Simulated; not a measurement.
# ESR parameters of MnBr2

Aim: the g tensor that the resonance of MnBr2 should show and the anisotropy of its spins, with the hyperfine coupling at the magnetic ion.

Calculated with an electronic-structure code; DFT, PBE+U, plane-wave PAW, PAW set soft_2, collinear spin, scalar-relativistic.

The database entry behind the starting cell has ideal inner coordinates that were not refined, so it need not match the best structure at ambient conditions.

**1. Set-up**

It takes space group P-3m1 (No. 164, trigonal). Conventional cell: a = 3.820 Å, b = 3.820 Å, c = 6.190 Å, α = 90.00°, β = 90.00°, γ = 120.00°. Br has 3 Mn at 2.69 Å nearest. Nearest to Mn lie 6 Br at 2.69 Å. Farther neighbours and most contacts between anions are not listed.

The structure is an entry of the Crystallography Open Database.

The primitive cell that is run holds one Mn ion, whose images are parallel to it.

**2. Spin density and spin-orbit coupling**

One collinear run gives the spin density, also at the nuclei; a second pass then couples the two spin channels by spin-orbit coupling for several directions of the moment, which gives orbital moments and direction energies. U = 4 eV on Mn is meant to offset the tendency of semilocal functionals to spread the spin.

input.yaml

```yaml
crystal:
  lattice:
    - [3.82, 0.0, 0.0]
    - [-1.91, 3.3082170425, 0.0]
    - [0.0, 0.0, 6.19]
  atoms:
    - { symbol: Br, position: [0.6666666667, 0.3333333333, 0.75] }
    - { symbol: Br, position: [0.3333333333, 0.6666666667, 0.25] }
    - { symbol: Mn, position: [0.0, 0.0, 0.0], spin: 5.0 }
magnetization:
  spin_polarized: true
kpoints:
  mp_grid: { grid: [5, 5, 3] }
scf:
  lower_state_search: "off"
  occupations: { method: fermi_dirac, width: 0.01 }
hamiltonian:
  xc: pbe
  hubbard: [{ species: Mn, l: d, u_eff: 4 }]
output:
  efg:
    contact_densities: true
    quadrupole_moments_barn: { Br: 0.2579, Mn: 0.33 }
  forces: true
  eigenstates:
    nscf_kmesh: { grid: [5, 5, 3] }
    top_band: c45
    magnetocrystalline_anisotropy:
      directions:
# [... lines on directions and stored grids left out ...]
```

The run is started by

```console
dft run input.yaml --threads 2 --pin off --max-ram 5120MiB --backend cpu --events-out ev --progress --plain --runs-dir out
```

Numbers of over 12 decimals in the logs are rounded to 6 here.

The program printed:

```text
[...]
Engine: dft, x86_64-unknown-linux-gnu
Pseudopotentials: kind: paw
Pseudopotential: Br, paw, valence charge 7, recommended cutoff 420 eV (normal), Br.paw
Pseudopotential: Mn, paw, valence charge 15, recommended cutoff 420 eV (normal), Mn.paw
Functional definition: PBE
  parameter kappa = 0.804
  parameter beta = 0.066725
  exchange = pbe_x(kappa = kappa, mu = beta*pi^2/3)
  correlation = pbe_c(beta = beta)
Crystal: 3 atoms, lattice volume = 78.225 Å³
Basis set: ecut = 420 eV, 1521 PW (Γ), exchange–correlation on 54×54×90 points (8 copies of the dense FFT grid, shifted against one another)
Bands: 21, of which v1, the nominal top of the filled ones, is band 15 counted from 1 (14 counted from 0)
Symmetry: 12 space group operations
Space group: P-3m1 (ITA 164), of the structure as read, at distance tolerance 4.3e-5 Å
Magnetic group: BNS 164.85 (UNI 1315), of the structure as read, at distance tolerance 4.3e-5 Å
k-points: 12 of 75
Non-local potential: Br, projectors of the file, l = 0: 2, l = 1: 2, l = 2: 2
Non-local potential: Mn, projectors of the file, l = 0: 3, l = 1: 2, l = 2: 3, l = 3: 1
PAW form: soft (Blöchl's): semilocal exchange-correlation on the pseudo side does not see the compensation charge
PAW one-centre angular grid: Br, 110 points (default); XC on 64 Gauss nodes
PAW one-centre angular grid: Mn, 590 points (default); XC on 64 Gauss nodes
Initial density: superposition of atomic densities (chi_scale 0.1, normalization cell, long waves kept (reshape's long-wave potential 0.18 eV rms))
Starting moments: Σ|m| = 5 μB on 1 of 3 sites
Initial wavefunctions: pseudopotential atomic-orbital guess
Functional: x = pbe(κ = 0.804, μ = 0.219515), c = pbe(β = 0.066725)
SCF iter   1: F=—  HF=-9472.135858 eV  |F-HF|=—  |Δ(HF+E_count)|=         —  Δρ=2.44e-1 (↑6.54e-2 ↓2.44e-1)  dr2=1.04e2  dr2_m=6.57e0  M=2.241 μB ∫|m|=2.328 μB  β_m=0.30  ethr=3.10e-3  ⟨swp⟩=6.5  Hψ=2569  notcnv=0
preconditioner: auto → Resta (q_TF=auto, 2.312 Å⁻¹)  ε∞=4.5  [insulator: Δε(μ)=0.042 eV  Ē_g=10.237 eV  σ=0.010 eV  W_gap=0.78  n_scr=22 (ndim 8)  ℏωp=19.2 eV  f_vac=0.023  D(μ)=2.73/eV (n_scr^D=22)  ε∞_Penn≈4.5]
spin=Collinear: Resta preconditioning applied to the charge; magnetization (m = ρ↑ − ρ↓) channel mixes plain (no charge-response kernel on spin).
SCF iter   2: F=—  HF=-9468.418982 eV  |F-HF|=—  |Δ(HF+E_count)|=    3.72e0  Δρ=6.10e-2 (↑6.10e-2 ↓3.38e-2)  dr2=4.84e0  dr2_m=1.61e-1  M=5.000 μB ∫|m|=5.000 μB  β_m=0.30  ethr=3.10e-3  ⟨swp⟩=4.0  Hψ=1486  notcnv=0  defer=33
SCF iter   3: F=—  HF=-9467.157604 eV  |F-HF|=—  |Δ(HF+E_count)|=    1.26e0  Δρ=2.38e-2 (↑2.38e-2 ↓2.20e-2)  dr2=1.26e0  dr2_m=6.88e-3  M=5.000 μB ∫|m|=5.000 μB  β_m=0.30  ethr=3.10e-3  ⟨swp⟩=3.4  Hψ=1213  notcnv=0  defer=22
Mixer restart at iter 3: flushing history
spin-set hold released at iteration 3 (the charge has settled, or the pull on large starting moments outlasts its swing): the magnetisation degrees of freedom join the quasi-Newton model from the next iteration; the mixer history was flushed
SCF iter   4: F=—  HF=-9466.886101 eV  |F-HF|=—  |Δ(HF+E_count)|=   2.72e-1  Δρ=1.30e-2 (↑7.15e-3 ↓1.30e-2)  dr2=2.79e-1  dr2_m=1.35e-2  M=5.000 μB ∫|m|=5.000 μB  β_m=0.41  ethr=3.10e-3  ⟨swp⟩=2.2  Hψ=916  notcnv=0  defer=29
SCF iter   5: F=—  HF=-9466.893911 eV  |F-HF|=—  |Δ(HF+E_count)|=   7.81e-3  Δρ=4.84e-3 (↑4.18e-3 ↓4.84e-3)  dr2=3.45e-2  dr2_m=8.83e-3  M=5.000 μB ∫|m|=5.001 μB  β_m=0.67  ethr=9.64e-4  ⟨swp⟩=2.8  Hψ=967  notcnv=0  defer=30
SCF iter   6: F=—  HF=-9466.911470 eV  |F-HF|=—  |Δ(HF+E_count)|=   1.76e-2  Δρ=6.68e-4 (↑5.21e-4 ↓6.68e-4)  dr2=1.12e-3  dr2_m=2.38e-5  M=5.000 μB ∫|m|=5.001 μB  β_m=0.77  ethr=1.19e-4  ⟨swp⟩=3.0  Hψ=1002  notcnv=0  defer=30
SCF iter   7: F=—  HF=-9466.912405 eV  |F-HF|=—  |Δ(HF+E_count)|=   9.35e-4  Δρ=2.12e-4 (↑2.11e-4 ↓2.12e-4)  dr2=1.85e-4  dr2_m=5.44e-7  M=5.000 μB ∫|m|=5.001 μB  β_m=0.88  ethr=3.86e-6  ⟨swp⟩=2.5  Hψ=824  notcnv=0  defer=29
SCF iter   8: F=—  HF=-9466.912641 eV  |F-HF|=—  |Δ(HF+E_count)|=   2.36e-4  Δρ=5.14e-5 (↑5.14e-5 ↓5.07e-5)  dr2=1.53e-5  dr2_m=1.83e-8  M=5.000 μB ∫|m|=5.001 μB  β_m=0.94  ethr=6.39e-7  ⟨swp⟩=2.0  Hψ=820  notcnv=0  defer=29
SCF iter   9: F=—  HF=-9466.912672 eV  |F-HF|=—  |Δ(HF+E_count)|=   3.07e-5  Δρ=3.28e-5 (↑3.28e-5 ↓1.85e-5)  dr2=1.37e-6  dr2_m=7.20e-8  M=5.000 μB ∫|m|=5.001 μB  β_m=0.97  ethr=5.29e-8  ⟨swp⟩=2.0  Hψ=837  notcnv=0  defer=29
iter 10 met the thresholds in force, and the SCF goes on: an eigenvalue changes by 0.56 meV, over its tolerance of 0.50 meV (output.eigenvalues, Limitations)
SCF iter  10: F=-9466.912674 eV  HF=-9466.912673 eV  |F-HF|=2.13e-7  |Δ(HF+E_count)|=   1.94e-6  Δρ=4.09e-6 (↑4.08e-6 ↓4.09e-6)  dr2=6.69e-8  dr2_m=1.33e-9  M=5.000 μB ∫|m|=5.001 μB  β_m=0.99  ethr=3.45e-10  ⟨swp⟩=11.9  Hψ=4199  notcnv=0
SCF iter  11: F=-9466.912674 eV  HF=-9466.912674 eV  |F-HF|=6.92e-9  |Δ(HF+E_count)|=   2.40e-7  Δρ=1.72e-6 (↑1.72e-6 ↓1.28e-6)  dr2=7.15e-9  dr2_m=1.48e-10  M=5.000 μB ∫|m|=5.001 μB  ethr=2.31e-10  ⟨swp⟩=7.1  Hψ=3082  notcnv=0
SCF 1 converged in 11 iterations: F = -9466.912674 eV  dr2 = 7.15e-9
  greatest PAW one-centre occupation: 1.003 electrons in one spin orbital (limit 2), on the Mn atom at site 2 (counted from 0), in its partial waves of l = 1
NSCF: frozen V_eff on 12 k-points
Magnetocrystalline anisotropy: 0 of 12 k-points coupled
Magnetocrystalline anisotropy: 12 of 12 k-points coupled
SCF converged after 11 iterations
an eigenvalue changed by more than its tolerance at an iteration that met the thresholds in force, so the SCF went on 1 time: the last check found none over its tolerance
Magnetization: 5.0000 μB (17.0000 up, 12.0000 down)
Absolute magnetization: 5.0005 μB (∫|ρ↑−ρ↓|, with the PAW one-centre terms)
Spin contamination: 0.0092 ħ² per cell (⟨S²⟩ above its minimum at these occupations)
Per-site moments (μB) at R_I (Å): [(0.058110, 1.111371), (0.058110, 1.111371), (4.554664, 1.111371)]
Free energy (F): -9466.912674 eV
Harris-Foulkes:  -9466.912674 eV  (|F-HF|=6.92e-9)
Internal energy: -9466.912674 eV  (E = F + TS)
E sigma→0 (E₀):  -9466.912674 eV
Fermi energy:    6.376031 eV
[...]
--- Forces (eV/Å), atoms counted from 1 ---
  atom   1  Br     0.00000000     0.00000000     0.00558721
  atom   2  Br     0.00000000    -0.00000000    -0.00558721
  atom   3  Mn    -0.00000000    -0.00000000     0.00000000
  max |Σ_I F_I| component: 8.67e-19 eV/Å
--- PAW observables at the nuclei: V_zz in 10²¹ V/m², potentials from the cell's mean, atoms counted from 1 ---
  atom   1  Br V_zz =    -1.701311   η = 0.0000   by run symmetry: allowed   C_q = -10.6094 MHz
            electrostatic potential = -4907.333530 V   contact ρ = 293242.798291 e/Å³   contact ρ_s (e/Å³): all electrons +1.949372, valence +1.861242
  atom   2  Br V_zz =    -1.701311   η = 0.0000   by run symmetry: allowed   C_q = -10.6094 MHz
            electrostatic potential = -4907.333530 V   contact ρ = 293242.798291 e/Å³   contact ρ_s (e/Å³): all electrons +1.949372, valence +1.861242
  atom   3  Mn V_zz =    +0.060799   η = 0.0000   by run symmetry: allowed   C_q = +0.4851 MHz
            electrostatic potential = -3025.290571 V   contact ρ = 87781.357734 e/Å³   contact ρ_s (e/Å³): all electrons -2.977487, valence +6.608842
--- Band table (eV; the first three rows and the last of 24) ---
[...]
Occupation matrices written to <dir>
```

Wall time 32 s (2 threads of Intel Xeon Platinum 8375C at 2.90GHz (Ice Lake), shared host); peak memory 0.46 GiB.

The cell carries 5.00 μB, S = 5/2 on each ion. Mn (atom 3) has 6 Br at 2.69 Å round it and 4.55 μB in its sphere.

The spin-orbit pass, by direction of the magnetisation (its table summed over the atoms):

```csv
direction,energy (meV),orbital moment (μB),on atom 3 (μB)
[1 0 0],0.0000,0.0045,0.0051
[0 1 0],0.0000,0.0045,0.0051
[0 0 1],-0.0230,0.0044,0.0053
[1 1 0],0.0000,0.0045,0.0051
[1 0 1],-0.0116,0.0044,0.0052
[0 1 1],-0.0117,0.0044,0.0052
[1 1 1],-0.0077,0.0045,0.0052
```

With g(n) = 2.0023 + L(n)/S, L and S summed over the cell's ions (S = 5/2), fitted to a symmetric tensor and averaged over the point group, the principal values are:

g = 2.0041, isotropic.

The direction energies per ion, fitted to a tensor and divided by S(S − 1/2), give D = -0.0372 cm⁻¹ (-1.11 GHz).

Isotropic hyperfine couplings from the spin density at the nuclei:

```csv
atom,nucleus,atoms with this value,A_iso (MHz)
3,⁵⁵Mn,1,-97.4
1,⁸¹Br,2,69.9
```

The ion's own value rests on core polarisation and comes out too small in this program at this level.

**3. Cost against result**

No level is known beforehand to be right for these quantities, so the functional, U, numerical settings and the datasets are varied. All functionals run on PAW datasets made for PBE.

Times are on 2 threads of Intel Xeon Platinum 8375C at 2.90GHz (Ice Lake), shared host.

```
                         run   mesh  time  moment (μB)      g₁      g₂      g₃  D (MHz)  A_iso ⁵⁵Mn (MHz)  A_iso ⁸¹Br (MHz)
               PBE+U Mn 4 eV  5×5×3  32 s         5.00  2.0041  2.0041  2.0041    -1115             -97.4              69.9
                         PBE  5×5×3  30 s         5.00  2.0080  2.0081  2.0082    -1267             -98.5              80.6
                         LDA  5×5×3  10 s         5.00  2.0094  2.0095  2.0095    -1259             -92.6              74.2
                      r2SCAN  5×5×3  16 s         5.00  2.0053  2.0054  2.0054    -1111             -81.7              92.2
PBE+U Mn 4 eV, cutoff 750 eV  5×5×3  35 s         5.00  2.0040  2.0041  2.0041    -1114             -97.2              69.9
 PBE+U Mn 4 eV, JTH datasets  5×5×3  19 s         5.00  2.0034  2.0034  2.0034    -1066             -95.5              71.0
```

**4. Summary of results**

```json
{
  "spin": "S = 5/2 on Mn (as for Mn²⁺ high-spin d⁵), 6 Br at 2.69 Å",
  "g": "2.0041 (mean; the three values lie within 0.0002)",
  "D": "-0.0372 cm⁻¹ (-1.11 GHz)",
  "A_iso on Mn, atom 3": "-97.4 MHz (⁵⁵Mn)",
  "A_iso on Br, atom 1": "69.9 MHz (⁸¹Br)"
}
```

What this shows: As a paramagnet of local spins, MnBr2 has S = 5/2 on each ion and g = 2.0041 (mean; the three values lie within 0.0002), with D = -0.0372 cm⁻¹ (-1.11 GHz) (PBE+U Mn 4 eV); the run puts the contact coupling on Mn at -97 MHz. The shift from the free-electron value is small, as for a half-filled shell without orbital momentum. D < 0: the spin prefers the main axis. The mean g shift is +0.006 at U = 0 eV and +0.002 at U = 4 eV. The run with cutoff 750 eV moves g by less than 0.0001. Over the levels the principal g values move by up to 0.0054. Other datasets (JTH, at their own cutoff of 1290 eV) move it by 0.0007. Over the levels whose D holds up it spans -0.0423 cm⁻¹ (-1.27 GHz) to -0.0371 cm⁻¹ (-1.11 GHz). Orbital moments are counted in the atomic spheres alone. The contact coupling of a d ion comes from core polarisation, which the runs underestimate, at times by more than half, by the functional and perhaps by the program's treatment of the core; the orbital part of the hyperfine coupling isn't included. The parallel pattern is a device, not a claim about the crystal's order. In it the couplings also hold the fields sent by neighbouring ions, which cancel in part in other patterns, so they aren't those of a dilute ion. In a concentrated magnet the direction energies also hold anisotropic exchange, and the dipolar anisotropy, which can be as large as this, is left out, so the crystal's easy axis can differ.

[Logs are printed without paths, hosts, clocks, repeated set-up lines and the standing remarks that a program may print on its own settings, such as how far it seeks lower states.]

[Hosts, paths, dates, database ids (printed as entryN), source tags and the programs' standing remarks are cut or masked in the printed files.]

[A later check with an all-electron program, on Mn²⁺ in one crystal, gave about the same coupling, so for Mn the shortfall against experiment is probably not the program's treatment of the core; other ions were not checked so.]
